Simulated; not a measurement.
# Li2CdCl4 (Imma):V_Li (site 1), thermodynamic levels from a 28-atom cell, part 2 of 2

Aim: at which Fermi levels does V_Li (site 1) in Li2CdCl4 (Imma) change its charge? The model is a cell of 28 host atoms with 1 Li taken out.

Place-levels on PBEsol runs: charge-transition levels and formation energies with image-charge correction and potential alignment at the atomic sites; PAW set soft_1.

So far. Step 5 (place-levels, PBEsol, cutoff 380): Under PBEsol the gap is 3.66 eV, (+1/0) 0.00 (with band filling), (0/−1) 0.23 eV; the stage before (PBEsol) gave a gap of 3.67 eV and levels within 0.00 eV of these. Step 6 (Placing the levels, PBEsol, cutoff 460): Under PBEsol the gap is 3.66 eV, (+1/0) 0.00 (with band filling), (0/−1) 0.23 eV; the stage before (PBEsol) gave a gap of 3.66 eV and levels within 0.00 eV of these.

## (7) place-levels, PBEsol, cutoff 520

qm1.s3/input.yaml

```yaml
crystal:
  checkpoint: "../qm1.relax.run"
  host: checkpoint
total_charge: -1
basis:
  ecutwfc: 520
  xc_grid: 2
hamiltonian:
  xc: pbesol
  pseudopotentials: { kind: paw, paw: { folder: soft_1 }, xc_functional: pbe }
kpoints:
  mp_grid: { grid: [1, 1, 1], shift: [0.25, 0.25, 0.25] }
scf:
  occupations: { method: fermi_dirac, width: 0.01 }
  max_iter: 100
output:
  forces: true
  eigenvalues: true
  charged_corrections:
    epsilon: [3.06, 3.23, 3.17]
    static_epsilon: [7.84, 7.61, 7.09]
    defect_position: [0.5, 0.25, 0.642113]
checkpoint:
  write: "../qm1.s3.run"
  compress: false
  write_wavefunctions: false
  write_every: 100000
```

Run time: 5.5 s. Hardware: 4 threads of Arm Neoverse V2, shared host; peak memory 0.95 GiB.

levels.s3.yaml

```yaml
host:
  run: host.s3.run
  levels_from: { run: edges.s3.run }
states: [qm1.s3.run, q0_M1.s3.run, qp1.s3.run, qp1_M2.s3.run]
geometry_from:
  qm1.s3.run: qm1.relax.run
  q0_M1.s3.run: q0_M1.relax.run
  qp1.s3.run: qp1.relax_smeared.run
  qp1_M2.s3.run: qp1_M2.relax.run
  host.s3.run: host.relax.run
```

On the command line:

```sh
$ dft place-levels levels.s3.yaml -- --threads 4 --pin off --max-ram 15073MiB
```

The job ended after 0.18 s (4 threads).

Under PBEsol the gap is 3.66 eV, (+1/0) 0.00 (with band filling), (0/−1) 0.23 eV; the stage before (PBEsol) gave a gap of 3.66 eV and levels within 0.00 eV of these.

## (8) Levels against the band edges, PBEsol, cutoff 700

qm1.s4/input.yaml, as its differences from qm1.s3/input.yaml of step 7:

```diff
@@ -5,3 +5,3 @@
 basis:
-  ecutwfc: 520
+  ecutwfc: 700
   xc_grid: 2
@@ -23,3 +23,3 @@
 checkpoint:
-  write: "../qm1.s3.run"
+  write: "../qm1.s4.run"
   compress: false
```

It took 8.3 s on 4 threads; peak memory 1.3 GiB; 31 s of CPU time.

levels.s4.yaml

```yaml
host:
  run: host.s4.run
  levels_from: { run: edges.s4.run }
states: [qm1.s4.run, q0_M1.s4.run, qp1.s4.run, qp1_M2.s4.run]
geometry_from:
  qm1.s4.run: qm1.relax.run
  q0_M1.s4.run: q0_M1.relax.run
  qp1.s4.run: qp1.relax_smeared.run
  qp1_M2.s4.run: qp1_M2.relax.run
  host.s4.run: host.relax.run
```

On the command line:

```sh
$ dft place-levels levels.s4.yaml -- --threads 4 --pin off --max-ram 15073MiB
```

The job ended after 0.17 s (4 threads).

Under PBEsol the gap is 3.66 eV, (+1/0) 0.00 (with band filling), (0/−1) 0.23 eV; the stage before (PBEsol) gave a gap of 3.66 eV and levels within 0.00 eV of these.

## (9) Levels against the band edges, PBEsol, cutoff 800

qm1.s5/input.yaml, as its differences from qm1.s4/input.yaml of step 8:

```diff
@@ -5,3 +5,3 @@
 basis:
-  ecutwfc: 700
+  ecutwfc: 800
   xc_grid: 2
@@ -23,3 +23,3 @@
 checkpoint:
-  write: "../qm1.s4.run"
+  write: "../qm1.s5.run"
   compress: false
```

Wall time 10 s (4 threads); peak memory 1.5 GiB.

levels.s5.yaml

```yaml
host:
  run: host.s5.run
  levels_from: { run: edges.s5.run }
states: [qm1.s5.run, q0_M1.s5.run, qp1.s5.run, qp1_M2.s5.run]
geometry_from:
  qm1.s5.run: qm1.relax.run
  q0_M1.s5.run: q0_M1.relax.run
  qp1.s5.run: qp1.relax_smeared.run
  qp1_M2.s5.run: qp1_M2.relax.run
  host.s5.run: host.relax.run
```

On the command line:

```sh
$ dft place-levels levels.s5.yaml -- --threads 4 --pin off --max-ram 15073MiB
```

The job ended after 0.17 s (4 threads).

Under PBEsol the gap is 3.66 eV, (+1/0) 0.00 (with band filling), (0/−1) 0.23 eV; the stage before (PBEsol) gave a gap of 3.66 eV and levels within 0.00 eV of these.

## (10) Cost and result

Levels between neighbouring charges, in eV above each run's own valence top:

|  | gap (eV) | (+1/0) | (0/−1) | CPU time a state at this stage (restarts are quicker than cold starts) |
| --- | --- | --- | --- | --- |
| PBEsol, (¼, ¼, ¼) | 3.66 | 0.00 | 0.23 | 23 s |
| cutoff 300 eV | 3.67 | 0.00 | 0.23 | 21 s |
| cutoff 380 eV | 3.66 | 0.00 | 0.23 | 26 s |
| cutoff 460 eV | 3.66 | 0.00 | 0.23 | 36 s |
| cutoff 520 eV | 3.66 | 0.00 | 0.23 | 42 s |
| cutoff 700 eV | 3.66 | 0.00 | 0.23 | 63 s |
| cutoff 800 eV | 3.66 | 0.00 | 0.23 | 78 s |

Cost of the single points in the series (mean over the states), on Arm Neoverse V2, shared host:

| setting | threads | wall time | peak memory (GiB) | SCF cycles | plane waves |
| --- | --- | --- | --- | --- | --- |
| cutoff 300 eV | 4 | 5.6 s | 0.79 | 18 | 6929 |
| cutoff 380 eV | 4 | 7 s | 0.99 | 17 | 9943 |
| cutoff 460 eV | 4 | 9.6 s | 1.2 | 17 | 13159 |
| cutoff 520 eV | 4 | 11 s | 1.4 | 17 | 15861 |
| cutoff 700 eV | 4 | 16 s | 2.0 | 17 | 24755 |
| cutoff 800 eV | 4 | 20 s | 2.4 | 17 | 30305 |

## (11) Summary of results

```
gap of the host                                                             : 3.66 eV (PBEsol)
level (plus 1/0)                                                            : 0.00 eV above the valence top (-0.27 eV above the valence top without the band-filling term)
level (0/minus 1)                                                           : 0.23 eV above the valence top
lowest of the charges placed, just above the valence top (0.02 eV)          : 0
lowest of the charges placed, just below the conduction bottom (0.02 eV)    : −1
lowest formation energy at mid-gap of the charges run, elemental references : 3.12 eV
```

Of the charges placed (−1, 0 and +1), the lowest changes at 0.23 eV (0/−1) above the valence top, in a gap of 3.66 eV. (0/−1) lies nearer to a band edge than the share of the finite-size correction in it (0.40 eV), and that correction holds for a localised charge alone. Charges below −1 were not placed, so these runs say nothing of levels that involve them. States placed: +1 at 2 μB and 0 μB; 0 at 1 μB; −1 at 0 μB. Other spin states or structures, where not listed, weren't placed. The program finds carriers beyond a band edge of the host and adds a band-filling term at charge +1 (-0.27 eV); steps to such a charge show no bound level, and a defect level inside a band would be read the same way. Against the last setting (cutoff 800 eV) the levels differ by up to 0.00 eV at cutoff 300 eV, 0.00 eV at cutoff 380 eV, 0.00 eV at cutoff 460 eV, 0.00 eV at cutoff 520 eV, 0.00 eV at cutoff 700 eV; coarse members of the series are not the defect's levels. The program doubts the alignment of potentials for at least one state, a sign that the cell is small. Limits: one k-point off the zone centre stands for the whole zone; the images are only 7.4 Å apart; PBEsol makes the gap too small and tends to spread out bound carriers; where a gas molecule sets a chemical potential or the host's formation energy, its binding is uncorrected; spin–orbit coupling, which can matter with heavy atoms, is left out.

[Logs are printed without paths, hosts, clocks, repeated set-up lines and the standing remarks that a program may print on its own settings, such as how far it seeks lower states.]

[Hosts, paths, dates, database ids (printed as entryN), source tags and the programs' standing remarks are cut or masked in the printed files.]

[Where a table of states has a column of steps, it counts the stored structures, which are thinned; the runs took as many ionic steps or more.]

[A defect's name tells the site on which it was built; relaxed atoms can leave that site.]

[For some hosts the program warned that the k-mesh of the response run may be too coarse for force constants and the static dielectric constant; such warnings are not shown here.]
